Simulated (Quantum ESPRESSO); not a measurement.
# TePb (Fm-3m): modes at Γ and the response to a field, part 2 of 2

Which modes does TePb (Fm-3m) have at the zone centre?

Quantum ESPRESSO 7.5; DFT LDA, scalar-relativistic, plane waves, GBRV ultrasoft pseudopotentials.

So far. Step 2 (A probe with smearing): A gap of 0.62 eV opens on this mesh, so the crystal is taken as an insulator; the start stands at -1.8 GPa. Step 4 (Ground state): The cell stands at -0.021 GPa, close enough for phonons. The relaxed cell has a = 6.374 Å (conventional setting).

## Step 5: Linear response at Γ

At q = 0 one unit cell holds all displacements; symmetry groups them into irreducible representations that are solved one by one. The response to a field gives ε∞ and the Born charges, which polar modes need.

ph.in reads:

```
phonons
 &inputph
    prefix='x',
    outdir='./tmp',
    fildyn='g.dyn',
    tr2_ph=1.0d-18,
    epsil=.true.,
 /
0.000000000000 0.000000000000 0.000000000000
```

The run is started by

```console
> OMP_NUM_THREADS=1 mpirun -n 4 ph.x -nk 4 -in ph.in > ph.out
```

The log of the run:

```text
[banners, grids, parts of the stress and lines that vanish by symmetry left out]
[banner, memory and clock lines left out]
Program PHONON v.7.5

     ./tmp/x.save/

     IMPORTANT: XC functional enforced from input :
     Exchange-correlation= PZ
                           (   1   1   0   0   0   0   0)
     Any further DFT definition will be discarded
     Please, verify this is what you really want

     G-vector sticks info

     negative rho (up, down):  1.603E-02 0.000E+00
     Reading collected, re-writing distributed wavefunctions in ./tmp/

     Number and degeneracy of irreps per q-point
       N         xq(1)         xq(2)         xq(3)   N irreps
       1   0.000000000   0.000000000   0.000000000       2
        3   3

     Calculation of q =    0.0000000   0.0000000   0.0000000

     phonons

     bravais-lattice index     =            2
     lattice parameter (alat)  =      12.0456  a.u.
     unit-cell volume          =     436.9440 (a.u.)^3
     number of atoms/cell      =            2
     number of atomic types    =            2
     kinetic-energy cut-off    =      50.0000  Ry
     charge density cut-off    =     400.0000  Ry
     convergence threshold     =      1.0E-18
     beta                      =       0.7000
     number of iterations used =            4
     Exchange-correlation= PZ
                           (   1   1   0   0   0   0   0)

     celldm(1)=   12.04560  celldm(2)=    0.00000  celldm(3)=    0.00000
     celldm(4)=    0.00000  celldm(5)=    0.00000  celldm(6)=    0.00000

     crystal axes: (cart. coord. in units of alat)
               a(1) = ( -0.5000  0.0000  0.5000 )
               a(2) = (  0.0000  0.5000  0.5000 )
               a(3) = ( -0.5000  0.5000  0.0000 )

     reciprocal axes: (cart. coord. in units 2 pi/alat)
               b(1) = ( -1.0000 -1.0000  1.0000 )
               b(2) = (  1.0000  1.0000  1.0000 )
               b(3) = ( -1.0000  1.0000 -1.0000 )

     Atoms inside the unit cell:

     Cartesian axes

     site n.  atom      mass           positions (alat units)
        1  Te    127.6000   tau(    1) = (   -0.50000    0.50000    0.50000  )
        2  Pb    207.2000   tau(    2) = (    0.00000    0.00000    0.00000  )

     Computing dynamical matrix for
                    q = (   0.0000000   0.0000000   0.0000000 )

     49 Sym.Ops. (with q -> -q+G )

     G cutoff = 1470.1357  (  58887 G-vectors)     FFT grid: ( 60, 60, 60)
     G cutoff =  735.0679  (  20827 G-vectors)  smooth grid: ( 40, 40, 40)
     number of k points=    29
                       cart. coord. in units 2pi/alat
        k(    1) = (   0.0000000   0.0000000   0.0000000), wk =   0.0039062
        k(    2) = (  -0.1250000   0.1250000  -0.1250000), wk =   0.0312500
        k(    3) = (  -0.2500000   0.2500000  -0.2500000), wk =   0.0312500
        [... further k-points left out ...]

     PseudoPot. # 1 for Te read from file:
     ./pseudo/Te.upf
     Pseudo is Ultrasoft + core correction, Zval =  6.0
     Using radial grid of  891 points,  5 beta functions with:
                l(1) =   0
                l(2) =   0
                l(3) =   1
                l(4) =   1
                l(5) =   2
     Q(r) pseudized with  6 coefficients,  rinner =    1.800   1.800   1.800
                                                       1.800   1.800

     PseudoPot. # 2 for Pb read from file:
     ./pseudo/Pb.upf
     Pseudo is Ultrasoft + core correction, Zval = 14.0
     Using radial grid of  899 points,  6 beta functions with:
                l(1) =   0
                l(2) =   0
                l(3) =   1
                l(4) =   1
                l(5) =   2
                l(6) =   2
     Q(r) pseudized with  6 coefficients,  rinner =    1.000   1.000   1.000
                                                       1.000   1.000

     Mode symmetry, O_h (m-3m)  point group:

     Electric field:
     Dielectric constant
     Born effective charges as d Force / d E

     Atomic displacements:
     There are    2 irreducible representations

     Representation     1      3 modes -  To be done

     Representation     2      3 modes -  To be done

     Alpha used in Ewald sum =   2.8000

     negative rho (up, down):  1.603E-02 0.000E+00

     Electric Fields Calculation

      iter #   1   av.it.:   7.1
      thresh= 1.000E-02 alpha_mix =  0.700 |ddv_scf|^2 =  7.277E-08

      iter #   2   av.it.:  16.2
      thresh= 2.698E-05 alpha_mix =  0.700 |ddv_scf|^2 =  9.242E-09

      iter #   3   av.it.:  16.3
      thresh= 9.614E-06 alpha_mix =  0.700 |ddv_scf|^2 =  5.576E-10

      iter #   4   av.it.:  16.1
      thresh= 2.361E-06 alpha_mix =  0.700 |ddv_scf|^2 =  1.640E-11

      iter #   5   av.it.:  16.1
      thresh= 4.050E-07 alpha_mix =  0.700 |ddv_scf|^2 =  1.248E-13

      iter #   6   av.it.:  15.7
      thresh= 3.532E-08 alpha_mix =  0.700 |ddv_scf|^2 =  2.621E-16

      iter #   7   av.it.:  16.7
      thresh= 1.619E-09 alpha_mix =  0.700 |ddv_scf|^2 =  1.133E-17

      iter #   8   av.it.:  16.8
      thresh= 3.366E-10 alpha_mix =  0.700 |ddv_scf|^2 =  1.871E-19

     End of electric fields calculation

          Dielectric constant in cartesian axis

          (      36.599806784       0.000000000       0.000000000 )
          (       0.000000000      36.599806784      -0.000000000 )
          (       0.000000000      -0.000000000      36.599806784 )

          Effective charges (d Force / dE) in cartesian axis without acoustic sum rule applied (asr)

           atom    1  Te    Mean Z*:       -5.99793
      Ex  (       -5.99793        0.00000        0.00000 )
      Ey  (        0.00000       -5.99793        0.00000 )
      Ez  (       -0.00000        0.00000       -5.99793 )
           atom    2  Pb    Mean Z*:        5.93318
      Ex  (        5.93318       -0.00000       -0.00000 )
      Ey  (       -0.00000        5.93318        0.00000 )
      Ez  (       -0.00000        0.00000        5.93318 )

          Effective charges Sum: Mean:       -0.06476
             -0.06476        0.00000       -0.00000
             -0.00000       -0.06476        0.00000
             -0.00000        0.00000       -0.06476

          Effective charges (d Force / dE) in cartesian axis with asr applied:
           atom    1  Te    Mean Z*:       -5.96556
      E*x (       -5.96556        0.00000        0.00000 )
      E*y (        0.00000       -5.96556       -0.00000 )
      E*z (        0.00000       -0.00000       -5.96556 )
           atom    2  Pb    Mean Z*:        5.96556
      E*x (        5.96556       -0.00000       -0.00000 )
      E*y (       -0.00000        5.96556        0.00000 )
      E*z (       -0.00000        0.00000        5.96556 )

     Representation #   1 modes #   1   2   3

     Self-consistent Calculation

      iter #   1   av.it.:   8.8
      thresh= 1.000E-02 alpha_mix =  0.700 |ddv_scf|^2 =  6.624E-07

      iter #   2   av.it.:  17.4
      thresh= 8.139E-05 alpha_mix =  0.700 |ddv_scf|^2 =  2.518E-07

      iter #   3   av.it.:  17.0
      thresh= 5.018E-05 alpha_mix =  0.700 |ddv_scf|^2 =  1.572E-10

      iter #   4   av.it.:  17.6
      thresh= 1.254E-06 alpha_mix =  0.700 |ddv_scf|^2 =  8.134E-12

      iter #   5   av.it.:  17.7
      thresh= 2.852E-07 alpha_mix =  0.700 |ddv_scf|^2 =  3.215E-13

      iter #   6   av.it.:  17.0
      thresh= 5.670E-08 alpha_mix =  0.700 |ddv_scf|^2 =  5.661E-16

[...]
End of self-consistent calculation

     Convergence has been achieved

     Representation #   2 modes #   4   5   6

     Self-consistent Calculation

[...]
iter #   2   av.it.:  16.5
      thresh= 1.104E-05 alpha_mix =  0.700 |ddv_scf|^2 =  2.000E-09

      iter #   3   av.it.:  17.0
      thresh= 4.472E-06 alpha_mix =  0.700 |ddv_scf|^2 =  1.081E-10

      iter #   4   av.it.:  17.2
      thresh= 1.040E-06 alpha_mix =  0.700 |ddv_scf|^2 =  3.583E-12

      iter #   5   av.it.:  17.3
      thresh= 1.893E-07 alpha_mix =  0.700 |ddv_scf|^2 =  1.578E-14

      iter #   6   av.it.:  16.8
      thresh= 1.256E-08 alpha_mix =  0.700 |ddv_scf|^2 =  2.544E-16

      iter #   7   av.it.:  16.9
      thresh= 1.595E-09 alpha_mix =  0.700 |ddv_scf|^2 =  3.826E-18

      iter #   8   av.it.:  17.3
      thresh= 1.956E-10 alpha_mix =  0.700 |ddv_scf|^2 =  2.962E-20

     End of self-consistent calculation

     Convergence has been achieved

     Number of q in the star =    1
     List of q in the star:
          1   0.000000000   0.000000000   0.000000000

          Dielectric constant in cartesian axis

          (      36.599806784       0.000000000       0.000000000 )
          (       0.000000000      36.599806784      -0.000000000 )
          (       0.000000000      -0.000000000      36.599806784 )

          Effective charges (d Force / dE) in cartesian axis without acoustic sum rule applied (asr)

           atom    1  Te    Mean Z*:       -5.99793
      Ex  (       -5.99793        0.00000        0.00000 )
      Ey  (        0.00000       -5.99793        0.00000 )
      Ez  (       -0.00000        0.00000       -5.99793 )
           atom    2  Pb    Mean Z*:        5.93318
      Ex  (        5.93318       -0.00000       -0.00000 )
      Ey  (       -0.00000        5.93318        0.00000 )
      Ez  (       -0.00000        0.00000        5.93318 )

          Effective charges Sum: Mean:       -0.06476
             -0.06476        0.00000       -0.00000
             -0.00000       -0.06476        0.00000
             -0.00000        0.00000       -0.06476

          Effective charges (d Force / dE) in cartesian axis with asr applied:
           atom    1  Te    Mean Z*:       -5.96556
      E*x (       -5.96556        0.00000        0.00000 )
      E*y (        0.00000       -5.96556       -0.00000 )
      E*z (        0.00000       -0.00000       -5.96556 )
           atom    2  Pb    Mean Z*:        5.96556
      E*x (        5.96556       -0.00000       -0.00000 )
      E*y (       -0.00000        5.96556        0.00000 )
      E*z (       -0.00000        0.00000        5.96556 )

     Diagonalizing the dynamical matrix

     q = (    0.000000000   0.000000000   0.000000000 )

 **************************************************************************
     freq (    1) =      -0.148986 [THz] =      -4.969625 [cm-1]
     freq (    2) =      -0.148986 [THz] =      -4.969625 [cm-1]
     freq (    3) =      -0.148986 [THz] =      -4.969625 [cm-1]
     freq (    4) =       1.268577 [THz] =      42.315165 [cm-1]
     freq (    5) =       1.268577 [THz] =      42.315165 [cm-1]
     freq (    6) =       1.268577 [THz] =      42.315165 [cm-1]
 **************************************************************************

     Mode symmetry, O_h (m-3m)  point group:

     freq (   1-   3) =         -5.0  [cm-1]   --> T_1u G_15  G_4- I
     freq (   4-   6) =         42.3  [cm-1]   --> T_1u G_15  G_4- I
```

It took 3 min on 4 MPI ranks of Arm Neoverse V1, shared host; 12 min of CPU time.

Numbers from this step:

```
miss of the charge sum rule                                       : 0.06475 e
largest acoustic frequency at the zone centre before the sum rule : -4.97 cm⁻¹
highest optical zone-centre mode (no LO-TO term)                  : 42.32 cm⁻¹
lowest optical zone-centre mode                                   : 42.32 cm⁻¹
mean high-frequency dielectric constant                           : 36.60
largest Born charge in size (third of the trace)                  : 5.998 e
```

Born charge (rows field, columns displacement), before the sum rule (e), principal values of the symmetric part by kind of site:

```
atom  atoms with these values    low  middle   high   mean
 Te1                        1  -6.00   -6.00  -6.00  -6.00
 Pb2                        1   5.93    5.93   5.93   5.93
```

In full for Pb2:

```
5.93 0.00 0.00
0.00 5.93 0.00
0.00 0.00 5.93
```

High-frequency dielectric tensor:

```
36.60  0.00  0.00
 0.00 36.60  0.00
 0.00  0.00 36.60
```

The acoustic modes at Γ come out as far as 5.0 cm⁻¹ from zero, where they should vanish, a small numerical error; the Born charges miss their sum rule by 0.065 e, too much: mesh or cutoff is short for the field response.

## Step 6: Modes with the sum rule

A rigid shift of the crystal must cost nothing, but grids and finite bases break this; the acoustic sum rule is imposed before the matrix is diagonalised again. With Born charges the intensities follow, and the static dielectric tensor.

dynmat.in reads:

```
 &input
    fildyn='g.dyn',
    asr='simple',
    fileig='dynmat.eig',
    lperm=.true.,
 /
```

The run is started by

```console
> dynmat.x -in dynmat.in > dynmat.out
```

The log of the run:

```text
[banner, memory and clock lines left out]
Program DYNMAT v.7.5

     Reading Dynamical Matrix from file g.dyn
     ...Force constants read
     ...epsilon and Z* read
     A direction for q was not specified:TO-LO splitting will be absent

     Polarizability (A^3 units)
     multiply by 0.077721 for Clausius-Mossotti correction
       183.428562    0.000000    0.000000
         0.000000  183.428562   -0.000000
         0.000000   -0.000000  183.428562

     IR activities are in (D/A)^2/amu units

# mode   [cm-1]    [THz]      IR
    1      0.00    0.0000    0.0000
    2      0.00    0.0000    0.0000
    3      0.00    0.0000    0.0000
    4     42.61    1.2775   10.3972
    5     42.61    1.2775   10.3972
    6     42.61    1.2775   10.3972

Electronic dielectric permittivity tensor (relative, adimensional)
        36.599807    0.000000    0.000000
         0.000000   36.599807   -0.000000
         0.000000   -0.000000   36.599807

 ... with zone-center polar mode contributions
       225.210280    0.000000    0.000000
         0.000000  225.210280    0.000000
         0.000000    0.000000  225.210280
```

Wall time 0.45 s (1 thread).

Numbers from this step:

- highest optical zone-centre mode (no LO-TO term): 42.61 cm⁻¹
- lowest optical zone-centre mode: 42.61 cm⁻¹
- mean static dielectric constant: 225.2

Unit eigenvectors of the mass-weighted matrix after the sum rule; no LO-TO term. Modes at Γ, with each element's share of the kinetic energy:

```
mode  frequency (cm⁻¹)  symmetry  Te %  Pb %
   1               0.0  acoustic    38    62
   2               0.0  acoustic    38    62
   3               0.0  acoustic    38    62
   4              42.6       T1u    62    38
   5              42.6       T1u    62    38
   6              42.6       T1u    62    38
```

Displacements in mode 5 (42.6 cm⁻¹), the largest set to 1:
```
Te1  0.00  0.00  1.00
Pb2  0.00  0.00 -0.62
```

Degenerate modes summed, no LO-TO term. Infrared lines, with heights relative to the strongest:

```
position (cm⁻¹)  lines merged  label  IR intensity, relative
             43             3    T1u                     100
```

Static dielectric tensor (ions relaxed, fixed cell):

```
225.2   0.0   0.0
  0.0 225.2   0.0
  0.0   0.0 225.2
```

The rule moves no optical mode by more than 0.3 cm⁻¹.

## Step 7: The LO-TO splitting (1 0 0)

A longitudinal polar mode sets up a macroscopic field that stiffens it; the term hangs on the direction from which q goes to zero.

dynmat.in reads:

```
 &input
    fildyn='g.dyn',
    asr='simple',
    fileig='dynmat.eig',
    q(1)=1.0,
    q(2)=0.0,
    q(3)=0.0,
 /
```

The run is started by

```console
> dynmat.x -in dynmat.in > dynmat.out
```

The log of the run:

```text
[banner, memory and clock lines left out]
Program DYNMAT v.7.5

     Reading Dynamical Matrix from file g.dyn
     ...Force constants read
     ...epsilon and Z* read

     Polarizability (A^3 units)
     multiply by 0.077721 for Clausius-Mossotti correction
       183.428562    0.000000    0.000000
         0.000000  183.428562   -0.000000
         0.000000   -0.000000  183.428562

     IR activities are in (D/A)^2/amu units

# mode   [cm-1]    [THz]      IR
    1      0.00    0.0000    0.0000
    2      0.00    0.0000    0.0000
    3      0.00    0.0000    0.0000
    4     42.61    1.2775   10.3972
    5     42.61    1.2775   10.3972
    6    105.70    3.1689   10.3972
```

Run time: 0.45 s. Hardware: 1 thread.

Read from the output:

- highest mode moved by the LO-TO term: 105.7 cm⁻¹

Zone-centre frequencies as printed; negative means imaginary. Modes:

```
mode  frequency (cm⁻¹)
   1                 0
   2                 0
   3                 0
   4             42.61
   5             42.61
   6             105.7
```

The field moves one mode, from 43 to 106 cm⁻¹; the others stay.

## Step 8: Summary of results

| Quantity | Value |
| --- | --- |
| space group after relaxation | Fm-3m |
| volume per atom | 32.4 Å³ |
| gap on the k-mesh | 0.531 eV |
| highest optical zone-centre mode (no LO-TO term) | 42.6 cm⁻¹ |
| highest mode moved by the LO-TO term (probably not converged in the k mesh) | 105.7 cm⁻¹ |
| mean high-frequency dielectric constant (probably not converged in the k mesh) | 36.6 |
| largest Born charge in size (third of the trace) (probably not converged in the k mesh) | 6.00 e |
| mean static dielectric constant (probably not converged in the k mesh) | 225.2 |
| imaginary optical modes at the zone centre (no q mesh in this session) | none |

What this shows: At the LDA level the optical modes of TePb (Fm-3m) at the zone centre (no LO-TO term) lie at 43 cm⁻¹. Along the directions run, the highest mode that the macroscopic field moves lies at 106 cm⁻¹. Lattice motion raises the mean dielectric constant from 36.60 to 225.2. The Born charges miss their sum rule by 0.065 e, a sign that the k mesh or the cutoff is short for the field response. ε∞, the Born charges and what follows from them are probably not converged in the k mesh. The Lyddane-Sachs-Teller relation holds: (ωLO/ωTO)² is 6.15 and ε₀/ε∞ is 6.15. These are harmonic frequencies at zero temperature: anharmonic shifts and linewidths and thermal expansion are left out. Spin-orbit coupling is left out, which can matter for the heavy elements here.

Computed beside measured:

| quantity | measured | LDA GBRV ultrasoft, Quantum ESPRESSO |
| --- | --- | --- |
| lattice constant a (Å) | 6.4397 | 6.374 (-1.0 %) |
| infrared mode, TO at Gamma (cm⁻¹) | 18 | 43 (+136.7 %) |

Measured values from arxiv:1709.02863 (2017) and arxiv:0808.3152 (2008).

Verdict: The lattice constant a is off by -1.0 %: fair agreement. The infrared mode is off by +136.7 %: a clear miss. The grades are ours: good and fair within 0.7 and 1.5 % for the lattice constant a and 3 and 7 % for the infrared mode. Zero-point motion and thermal expansion (measured at up to 125 K) are not in the computed lattice constants and infrared mode. Limits of convergence are named above.

[Host names and launcher messages were left out of these logs when they were recorded.]

[Logs are printed without paths, hosts, clocks, repeated set-up lines and the standing remarks that a program may print on its own settings, such as how far it seeks lower states.]

[Hosts, paths, dates, database ids (printed as entryN), source tags and the programs' standing remarks are cut or masked in the printed files.]
